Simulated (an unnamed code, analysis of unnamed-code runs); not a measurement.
# In_Li in Li2O (Fm-3m), charge 0

One charge state (0) of a substitutional impurity in Li2O (Fm-3m), run in a cell of 96 host atoms with 1 Li taken out and 1 In put in.

Method: plane-wave PAW DFT, LDA; relaxation and single points of a defect supercell, in the unnamed code.

**1. The starting structure**

The cell holds 96 atoms: 63 Li, 1 In and 32 O. Cell: a = 8.988 Å, b = 8.988 Å, c = 8.988 Å, α = 90.0°, β = 90.0°, γ = 90.0°. It derives from Li2O (space group Fm-3m). Nearest the centre at fractional (0.375, 0.375, 0.375): In4 at 0.00 Å, O24 at 1.95 Å, O58 at 1.95 Å, O35 at 1.95 Å, O93 at 1.95 Å, Li20 at 2.25 Å, Li31 at 2.25 Å, Li54 at 2.25 Å.

Screening for the image-charge correction: ε∞ = 2.93, ε0 = 6.74, computed on the host (DFPT, PBEsol, on the LDA cell), and a cell off the functional's own equilibrium shifts the ionic part.

The cell's shortest repeat is 9.0 Å.

**2. Relaxation, LDA**

Random displacements of about 0.05 Å break the site symmetry at the start, so that the relaxation can reach a distorted minimum if there is one. Forces are taken at the zone centre alone.

The input, q0.relax_smeared/input.yaml:

```yaml
crystal:
  lattice:
    - [4.49390788, 0.0, 0.0]
    - [0.0, 4.49390788, 0.0]
    - [0.0, 0.0, 4.49390788]
  atoms:
    - { symbol: Li, position: [0.25, 0.25, 0.75] }
    - { symbol: Li, position: [0.25, 0.75, 0.25] }
    - { symbol: Li, position: [0.75, 0.25, 0.25] }
    - { symbol: Li, position: [0.75, 0.75, 0.75] }
    - { symbol: Li, position: [0.25, 0.25, 0.25] }
    - { symbol: Li, position: [0.25, 0.75, 0.75] }
    - { symbol: Li, position: [0.75, 0.25, 0.75] }
    - { symbol: Li, position: [0.75, 0.75, 0.25] }
    - { symbol: O, position: [0.0, 0.0, 0.0] }
    - { symbol: O, position: [0.0, 0.5, 0.5] }
    - { symbol: O, position: [0.5, 0.0, 0.5] }
    - { symbol: O, position: [0.5, 0.5, 0.0] }
  supercell: [2, 2, 2]
  defects: [{ substitution: { at: 3, symbol: In } }]
basis:
  ecutwfc: 420
  xc_grid: 2
hamiltonian:
  xc: lda
kpoints:
  mp_grid: { grid: [1, 1, 1] }
scf:
  occupations: { method: fermi_dirac, width: 0.01 }
  max_iter: 100
output:
  forces: true
  charged_corrections: { epsilon: 2.93, static_epsilon: 6.74 }
relax:
  f_tol: 0.01
  max_steps: 80
  random_displacement: { amplitude: 0.05, seed: 1011 }
checkpoint:
  write: "../q0.relax_smeared.run"
  compress: false
  write_wavefunctions: true
  write_every: 100000
```

Run with:

```sh
$ dft run input.yaml --threads 4 --pin off --max-ram 14131MiB --backend cpu --events-out ev --progress --plain --runs-dir out
```

Numbers of over 12 decimals in the logs are rounded to 6 here.

The program printed:

```text
[... repeated set-up lines and file paths are left out, and long positions are rounded to six places ...]
Engine: dft, aarch64-unknown-linux-gnu
Pseudopotentials: kind: paw
Pseudopotential: Li, paw, valence charge 3, recommended cutoff 420 eV (normal), Li.paw
Pseudopotential: In, paw, valence charge 13, recommended cutoff 420 eV (normal), In.paw
Pseudopotential: O, paw, valence charge 6, recommended cutoff 420 eV (normal), O.paw
Functional definition: SPW92
  exchange = slater_x
  correlation = pw_c
Crystal: 96 atoms, lattice volume = 726.043 Å³
Basis set: ecut = 420 eV, 14147 PW (Γ), exchange–correlation on 128×128×128 points (8 copies of the dense FFT grid, shifted against one another)
Bands: 293, of which v1, the nominal top of the filled ones, is band 197 counted from 1 (196 counted from 0)
Symmetry: 1 space group operations
k-points: 1
Non-local potential: Li, projectors of the file, l = 0: 3, l = 1: 2, l = 2: 1
Non-local potential: In, projectors of the file, l = 0: 2, l = 1: 2, l = 2: 2, l = 3: 2
Non-local potential: O, projectors of the file, l = 0: 2, l = 1: 2, l = 2: 1
PAW form: soft (Blöchl's): semilocal exchange-correlation on the pseudo side does not see the compensation charge
PAW frozen core: In, regenerated for the run's functional, and the local potential with it (the file was generated under x = pbe(κ = 0.804, μ = 0.219515), c = pbe(β = 0.066725))
PAW frozen core: O, regenerated for the run's functional, and the local potential with it (the file was generated under x = pbe(κ = 0.804, μ = 0.219515), c = pbe(β = 0.066725))
PAW one-centre angular grid: Li, 110 points (default); XC on 64 Gauss nodes
PAW one-centre angular grid: In, 590 points (default); XC on 64 Gauss nodes
PAW one-centre angular grid: O, 110 points (default); XC on 64 Gauss nodes
Initial density: superposition of atomic densities (neutral atoms: chi_scale 0, normalization atom), corrected by the library's trained network
Initial wavefunctions: pseudopotential atomic-orbital guess
Functional: x = slater, c = lda
SCF iter   1: F=—  HF=-36027.834230 eV  |F-HF|=—  |Δ(HF+E_count)|=         —  Δρ=2.04e-2  dr2=4.22e0  ethr=1.77e-3  ⟨swp⟩=6.0  Hψ=1305  notcnv=0  defer=57
preconditioner: auto → Resta (q_TF=auto, 2.464 Å⁻¹)  ε∞=3.1  [insulator: Δε(μ)=1.011 eV  Ē_g=15.650 eV  σ=0.010 eV  W_gap=1.00  n_scr=178 (ndim 8)  ℏωp=22.6 eV  f_vac=0.000  D(μ)=0.00/eV (n_scr^D=0)  ε∞_Penn≈3.1]
SCF iter   2: F=—  HF=-36026.648354 eV  |F-HF|=—  |Δ(HF+E_count)|=    1.19e0  Δρ=8.23e-3  dr2=1.08e0  ethr=1.07e-3  ⟨swp⟩=2.0  Hψ=346  notcnv=0  defer=87
SCF iter   3: F=—  HF=-36026.296618 eV  |F-HF|=—  |Δ(HF+E_count)|=   3.52e-1  Δρ=1.86e-3  dr2=9.52e-2  ethr=2.74e-4  ⟨swp⟩=2.0  Hψ=347  notcnv=0  defer=87
SCF iter   4: F=—  HF=-36026.266468 eV  |F-HF|=—  |Δ(HF+E_count)|=   3.02e-2  Δρ=6.62e-4  dr2=6.79e-3  ethr=2.42e-5  ⟨swp⟩=3.0  Hψ=313  notcnv=0  defer=87
SCF iter   5: F=—  HF=-36026.264267 eV  |F-HF|=—  |Δ(HF+E_count)|=   2.20e-3  Δρ=2.35e-4  dr2=7.73e-4  ethr=1.72e-6  ⟨swp⟩=2.0  Hψ=448  notcnv=0  defer=87
SCF iter   6: F=—  HF=-36026.265218 eV  |F-HF|=—  |Δ(HF+E_count)|=   9.52e-4  Δρ=1.17e-4  dr2=2.03e-4  ethr=1.96e-7  ⟨swp⟩=2.0  Hψ=340  notcnv=0  defer=87
SCF iter   7: F=—  HF=-36026.265186 eV  |F-HF|=—  |Δ(HF+E_count)|=   3.27e-5  Δρ=2.70e-5  dr2=9.44e-6  ethr=5.16e-8  ⟨swp⟩=2.0  Hψ=308  notcnv=0  defer=87
SCF iter   8: F=-36026.265182 eV  HF=-36026.265184 eV  |F-HF|=1.42e-6  |Δ(HF+E_count)|=   2.05e-6  Δρ=1.01e-5  dr2=1.78e-6  ethr=6.35e-10  ⟨swp⟩=4.0  Hψ=786  notcnv=0
SCF 1 converged in 8 iterations: F = -36026.265182 eV  dr2 = 1.78e-6
  greatest PAW one-centre occupation: 1.001 electrons in one spin orbital (limit 2), on the Li atom at site 7 (counted from 0), in its partial waves of l = 0
relax step   1: F+E_penalty+E_count = -36026.26518229 eV  Δ(F+E_penalty+E_count) = +0.000e0 eV  max|allowed force component| = 3.578e0 eV/Å  Δτ_max = 0.0000 Å  (8 SCF iters, dr2 threshold 2.50e-6 eV, accepted)
[... the SCF cycles and remarks between the steps are left out from here to the last step ...]
relax step   2: F+E_penalty+E_count = -36029.09315734 eV  Δ(F+E_penalty+E_count) = -2.828e0 eV  max|allowed force component| = 1.758e0 eV/Å  Δτ_max = 0.1288 Å  (6 SCF iters, dr2 threshold 1.00e-4 eV, accepted)
relax step   3: F+E_penalty+E_count = -36030.62893181 eV  Δ(F+E_penalty+E_count) = -1.536e0 eV  max|allowed force component| = 2.659e-1 eV/Å  Δτ_max = 0.2000 Å  (6 SCF iters, dr2 threshold 1.00e-4 eV, accepted)
relax step   4: F+E_penalty+E_count = -36030.64273640 eV  Δ(F+E_penalty+E_count) = -1.380e-2 eV  max|allowed force component| = 1.507e-1 eV/Å  Δτ_max = 0.0291 Å  (6 SCF iters, dr2 threshold 4.42e-6 eV, accepted)
relax step   5: F+E_penalty+E_count = -36030.67494747 eV  Δ(F+E_penalty+E_count) = -3.221e-2 eV  max|allowed force component| = 8.190e-2 eV/Å  Δτ_max = 0.2000 Å  (7 SCF iters, dr2 threshold 1.42e-6 eV, accepted)
relax step   6: F+E_penalty+E_count = -36030.69635152 eV  Δ(F+E_penalty+E_count) = -2.140e-2 eV  max|allowed force component| = 2.064e-2 eV/Å  Δτ_max = 0.1322 Å  (6 SCF iters, dr2 threshold 1.98e-6 eV, accepted)
relax step   7: F+E_penalty+E_count = -36030.57959929 eV  Δ(F+E_penalty+E_count) = +1.168e-1 eV  max|allowed force component| = 4.376e-1 eV/Å  Δτ_max = 0.1987 Å  (8 SCF iters, rejected (line search))
relax step   8: F+E_penalty+E_count = -36030.69716329 eV  Δ(F+E_penalty+E_count) = -8.118e-4 eV  max|allowed force component| = 2.186e-2 eV/Å  Δτ_max = 0.0314 Å  (8 SCF iters, accepted)
relax step   9: F+E_penalty+E_count = -36030.69733262 eV  Δ(F+E_penalty+E_count) = -1.693e-4 eV  max|allowed force component| = 2.636e-2 eV/Å  Δτ_max = 0.0210 Å  (6 SCF iters, accepted)
relax step  10: F+E_penalty+E_count = -36030.69857381 eV  Δ(F+E_penalty+E_count) = -1.241e-3 eV  max|allowed force component| = 2.407e-2 eV/Å  Δτ_max = 0.0391 Å  (6 SCF iters, dr2 threshold 6.95e-7 eV, accepted)
relax step  11: F+E_penalty+E_count = -36030.68700171 eV  Δ(F+E_penalty+E_count) = +1.157e-2 eV  max|allowed force component| = 2.996e-1 eV/Å  Δτ_max = 0.1958 Å  (7 SCF iters, dr2 threshold 4.83e-7 eV, rejected (line search))
relax step  12: F+E_penalty+E_count = -36030.70603673 eV  Δ(F+E_penalty+E_count) = -7.463e-3 eV  max|allowed force component| = 6.595e-2 eV/Å  Δτ_max = 0.0979 Å  (7 SCF iters, accepted)
relax step  13: F+E_penalty+E_count = -36030.71147787 eV  Δ(F+E_penalty+E_count) = -5.441e-3 eV  max|allowed force component| = 6.466e-2 eV/Å  Δτ_max = 0.0675 Å  (6 SCF iters, dr2 threshold 3.63e-6 eV, accepted)
[...]
relax step  19: F+E_penalty+E_count = -36030.71782434 eV  Δ(F+E_penalty+E_count) = -3.006e-5 eV  max|allowed force component| = 3.297e-3 eV/Å  Δτ_max = 0.0069 Å  (6 SCF iters, accepted)
relax step  20: F+E_penalty+E_count = -36030.71801691 eV  Δ(F+E_penalty+E_count) = -1.926e-4 eV  max|allowed force component| = 2.648e-2 eV/Å  Δτ_max = 0.0409 Å  (6 SCF iters, accepted)
relax step  21: F+E_penalty+E_count = -36030.71861216 eV  Δ(F+E_penalty+E_count) = -5.953e-4 eV  max|allowed force component| = 7.287e-2 eV/Å  Δτ_max = 0.0716 Å  (6 SCF iters, dr2 threshold 7.01e-7 eV, accepted)
relax step  22: F+E_penalty+E_count = -36030.71858215 eV  Δ(F+E_penalty+E_count) = +3.002e-5 eV  max|allowed force component| = 1.649e-1 eV/Å  Δτ_max = 0.1159 Å  (6 SCF iters, dr2 threshold 5.31e-6 eV, rejected (line search))
relax step  23: F+E_penalty+E_count = -36030.71861218 eV  Δ(F+E_penalty+E_count) = -1.906e-8 eV  max|allowed force component| = 7.291e-2 eV/Å  Δτ_max = 0.0000 Å  (7 SCF iters, accepted)
relax step  24: F+E_penalty+E_count = -36030.71861611 eV  Δ(F+E_penalty+E_count) = -3.926e-6 eV  max|allowed force component| = 1.640e-1 eV/Å  Δτ_max = 0.1150 Å  (6 SCF iters, dr2 threshold 5.32e-6 eV, accepted)
relax step  25: F+E_penalty+E_count = -36030.72085063 eV  Δ(F+E_penalty+E_count) = -2.235e-3 eV  max|allowed force component| = 1.143e-1 eV/Å  Δτ_max = 0.0289 Å  (6 SCF iters, dr2 threshold 2.69e-5 eV, accepted)
relax step  26: F+E_penalty+E_count = -36030.74210261 eV  Δ(F+E_penalty+E_count) = -2.125e-2 eV  max|allowed force component| = 5.785e-2 eV/Å  Δτ_max = 0.2000 Å  (6 SCF iters, dr2 threshold 6.35e-6 eV, accepted)
relax step  27: F+E_penalty+E_count = -36030.74487852 eV  Δ(F+E_penalty+E_count) = -2.776e-3 eV  max|allowed force component| = 1.112e-1 eV/Å  Δτ_max = 0.1107 Å  (6 SCF iters, dr2 threshold 8.57e-7 eV, accepted)
relax step  28: F+E_penalty+E_count = -36030.78818733 eV  Δ(F+E_penalty+E_count) = -4.331e-2 eV  max|allowed force component| = 5.983e-2 eV/Å  Δτ_max = 0.2000 Å  (6 SCF iters, dr2 threshold 3.17e-6 eV, accepted)
relax step  29: F+E_penalty+E_count = -36030.79551784 eV  Δ(F+E_penalty+E_count) = -7.331e-3 eV  max|allowed force component| = 1.460e-1 eV/Å  Δτ_max = 0.1967 Å  (6 SCF iters, dr2 threshold 1.04e-6 eV, accepted)
relax step  30: F+E_penalty+E_count = -36030.80470476 eV  Δ(F+E_penalty+E_count) = -9.187e-3 eV  max|allowed force component| = 6.227e-3 eV/Å  Δτ_max = 0.0426 Å  (6 SCF iters, dr2 threshold 6.17e-6 eV, accepted)
iter 1 solved again at ethr=8.03e-12 eV; its pass at ethr=3.10e-3 eV (dr2=3.16e-8 eV) is discarded
SCF iter   1: F=—  HF=-36030.804705 eV  |F-HF|=—  |Δ(HF+E_count)|=         —  Δρ=2.01e-6  dr2=3.12e-8  ethr=8.03e-12  ⟨swp⟩=1.0  Hψ=809  notcnv=0  defer=89
iter 2 did not close the SCF: its close was put off for the readings that it lacked (scf_convergence_deferred on its scf_iter line)
SCF iter   2: F=-36030.804705 eV  HF=-36030.804705 eV  |F-HF|=5.86e-9  |Δ(HF+E_count)|=   5.52e-9  Δρ=8.55e-7  dr2=9.83e-9  ethr=7.91e-12  ⟨swp⟩=2.0  Hψ=248  notcnv=0  defer=89
iter 3 did not close the SCF: its close was put off for the readings that it lacked (scf_convergence_deferred on its scf_iter line)
SCF iter   3: F=-36030.804705 eV  HF=-36030.804705 eV  |F-HF|=8.66e-10  |Δ(HF+E_count)|=   2.08e-9  Δρ=2.48e-7  dr2=1.29e-9  ethr=2.49e-12  ⟨swp⟩=2.0  Hψ=282  notcnv=0  defer=89
iter 4 did not close the SCF: its close was put off for the readings that it lacked (scf_convergence_deferred on its scf_iter line)
SCF iter   4: F=-36030.804705 eV  HF=-36030.804705 eV  |F-HF|=2.18e-11  |Δ(HF+E_count)|=  4.51e-10  Δρ=5.54e-8  dr2=2.58e-11  ethr=1.00e-12  ⟨swp⟩=2.0  Hψ=231  notcnv=0  defer=89
iter 5 did not close the SCF: its close was put off for the readings that it lacked (scf_convergence_deferred on its scf_iter line)
SCF iter   5: F=-36030.804705 eV  HF=-36030.804705 eV  |F-HF|=0.00e0  |Δ(HF+E_count)|=    0.00e0  Δρ=1.61e-8  dr2=1.96e-12  ethr=1.00e-12  ⟨swp⟩=1.0  Hψ=204  notcnv=0  defer=89
SCF iter   6: F=-36030.804705 eV  HF=-36030.804705 eV  |F-HF|=0.00e0  |Δ(HF+E_count)|=  7.28e-12  Δρ=5.33e-9  dr2=1.99e-13  ethr=1.00e-12  ⟨swp⟩=1.0  Hψ=501  notcnv=0
SCF 31 converged in 6 iterations: F = -36030.804705 eV  dr2 = 1.99e-13
relax step  31: F+E_penalty+E_count = -36030.80470478 eV  Δ(F+E_penalty+E_count) = -1.297e-8 eV  max|allowed force component| = 6.239e-3 eV/Å  Δτ_max = 0.0000 Å  (6 SCF iters, accepted)
NSCF: frozen V_eff on 1 k-points
the band table was solved once a step of the walk had ended and its energy, with any forces and stress, was formed, with the checks that follow a solve (1260 applications of the Hamiltonian). They found nothing against the state; [...]
SCF converged after 6 iterations
Free energy (F): -36030.804705 eV
Harris-Foulkes:  -36030.804705 eV  (|F-HF|=0.00e0)
Internal energy: -36030.804705 eV  (E = F + TS)
E sigma→0 (E₀):  -36030.804705 eV
Fermi energy:    7.154843 eV
--- Per-component energies (eV) ---
  E_band       = -5183.014639
  E_kinetic    = 7383.493706
  E_local      = -18425.783158  (includes V_loc(G=0)·N_el)
  E_nonlocal   = -89.173332
  E_hartree    = 6117.086881
  E_xc         = -3291.935920
  E_vxc        = -4073.868182  (∫ρ·V_xc dr)
  E_paw        = -9901.009540  (= ΣΔE_a)
  E_vpaw       = -2211.938616  (= ΣTr[D̂ρ^β])
  E_aug_tail   = 0.081186  (compensation charges beyond the density's cutoff)
  E_ewald      = -17826.950552
  E_core_change = 3.386024  (= ΣΔE_core)
  E_smearing   = -0.000000  (= −TS)
  E_closure    = 0.000000  (closes the sum)
  Σ components = -36030.804705   (vs F -36030.804705, Δ=0.00e0)
--- Forces (eV/Å), atoms counted from 1 ---
  atom   1  Li     0.00313639     0.00156706    -0.00121696
  atom   2  Li     0.00117641    -0.00065188    -0.00075245
  [... 1 atom left out ...]
  atom   4  In     0.00521466    -0.00283754    -0.00319255
  [... 1 atom left out ...]
  atom   6  Li    -0.00325010    -0.00139245    -0.00013624
  atom   7  Li    -0.00220719    -0.00121780    -0.00058505
  [... 12 atoms left out ...]
  atom  20  Li    -0.00344975    -0.00205284     0.00201477
  [... 3 atoms left out ...]
  atom  24  O     -0.00025810     0.00404616    -0.00042708
  [... 6 atoms left out ...]
  atom  31  Li     0.00241232    -0.00011404    -0.00115429
  [... 3 atoms left out ...]
  atom  35  O     -0.00027222    -0.00064336     0.00623853
  [... 18 atoms left out ...]
  atom  54  Li    -0.00093878     0.00076577     0.00007782
  [... 3 atoms left out ...]
  atom  58  O      0.00371964    -0.00093873     0.00040170
  [... 34 atoms left out ...]
  atom  93  O     -0.00469826    -0.00227818    -0.00115606
  [... 3 atoms left out ...]
  max |Σ_I F_I| component: 8.82e-8 eV/Å
--- Band table (eV) ---
  k-point 0: bands = ["-38.4021", "-38.3771", "-38.3758", "-38.2480", [... 285 left out ...] "17.3836", "17.3846", "17.4205", "17.4213"]
--- Relaxed structure (31 steps of the walk, 28 accepted, 0 SCFs on fresh bases) ---
  F+E_penalty+E_count = -36030.80470478 eV   max|allowed force component| = 6.239e-3 eV/Å
  atoms:
    - { symbol: Li, position: [0.116956, 0.101234, 0.372350] }
    - { symbol: Li, position: [0.120538, 0.380346, 0.127988] }
    [... 1 atom left out ...]
    - { symbol: In, position: [0.345115, 0.405038, 0.405184] }
    [... 1 atom left out ...]
    - { symbol: Li, position: [0.087288, 0.338101, 0.401492] }
    - { symbol: Li, position: [0.368344, 0.119542, 0.376838] }
    [... 12 atoms left out ...]
    - { symbol: Li, position: [0.412219, 0.401399, 0.663047] }
    [... 3 atoms left out ...]
    - { symbol: O, position: [0.228103, 0.208096, 0.503081] }
    [... 6 atoms left out ...]
    - { symbol: Li, position: [0.348555, 0.662905, 0.338285] }
    [... 3 atoms left out ...]
    - { symbol: O, position: [0.247088, 0.521966, 0.208201] }
    [... 18 atoms left out ...]
    - { symbol: Li, position: [0.630576, 0.376535, 0.382080] }
    [... 3 atoms left out ...]
    - { symbol: O, position: [0.495348, 0.254642, 0.254882] }
    [... 34 atoms left out ...]
    - { symbol: O, position: [0.542081, 0.502827, 0.522337] }
    [... 3 atoms left out ...]
```

Run time: 2.1 min. Hardware: 4 threads of Arm Neoverse V2, shared host; peak memory 0.95 GiB; 7.7 min of CPU time.

Relaxation path (22 of 31):

| step | energy less that of the first step (eV) | largest force component (eV/Å) |
| --- | --- | --- |
| 1 | 0.0000 | 3.5779 |
| 2 | -2.8280 | 1.7575 |
| 4 | -4.3776 | 0.1507 |
| 5 | -4.4098 | 0.0819 |
| 7 | -4.3144 | 0.4376 |
| 8 | -4.4320 | 0.0219 |
| 10 | -4.4334 | 0.0241 |
| 11 | -4.4218 | 0.2996 |
| 12 | -4.4409 | 0.0660 |
| 14 | -4.4485 | 0.0742 |
| 15 | -4.4523 | 0.0187 |
| 17 | -4.4526 | 0.0059 |
| 18 | -4.4526 | 0.0032 |
| 20 | -4.4528 | 0.0265 |
| 21 | -4.4534 | 0.0729 |
| 22 | -4.4534 | 0.1649 |
| 24 | -4.4534 | 0.1640 |
| 25 | -4.4557 | 0.1143 |
| 27 | -4.4797 | 0.1112 |
| 28 | -4.5230 | 0.0598 |
| 30 | -4.5395 | 0.0062 |
| 31 | -4.5395 | 0.0062 |

Relaxation steps 7, 11, 22 were tried and not accepted.

The atoms that moved most (Å, from the sites as typed, ahead of the random displacement, the mean shift of all atoms taken out):

| atom | dx | dy | dz | length |
| --- | --- | --- | --- | --- |
| Li20 | 0.336 | 0.235 | 0.338 | 0.531 |
| Li31 | -0.236 | 0.339 | -0.334 | 0.531 |
| Li6 | -0.337 | -0.334 | 0.234 | 0.529 |
| In4 | -0.267 | 0.268 | 0.267 | 0.463 |
| O93 | 0.380 | 0.023 | 0.197 | 0.428 |
| O35 | -0.025 | 0.195 | -0.380 | 0.428 |
| O24 | -0.195 | -0.379 | 0.023 | 0.427 |
| Li25 | -0.103 | -0.170 | -0.131 | 0.238 |

The largest force component ends at 0.0062 eV/Å, within the tolerance of 0.01 eV/Å. The energy fell by 4.54 eV, counted from the randomly displaced start.

Neighbours of In4 at the end:

| atom | distance (Å) |
| --- | --- |
| O24 | 2.239 |
| O93 | 2.239 |
| O35 | 2.239 |
| O58 | 2.340 |
| Li6 | 2.394 |
| Li31 | 2.395 |
| Li20 | 2.395 |
| Li54 | 2.587 |
| Li7 | 2.587 |
| Li8 | 2.587 |

[end of part 1 of 2]

[Logs are printed without paths, hosts, clocks, repeated set-up lines and the standing remarks that a program may print on its own settings, such as how far it seeks lower states.]

[Hosts, paths, dates, database ids (printed as entryN), source tags and the programs' standing remarks are cut or masked in the printed files.]

[A defect's name tells the site on which it was built; relaxed atoms can leave that site.]

[For some hosts the program warned that the k-mesh of the response run may be too coarse for force constants and the static dielectric constant; such warnings are not shown here.]
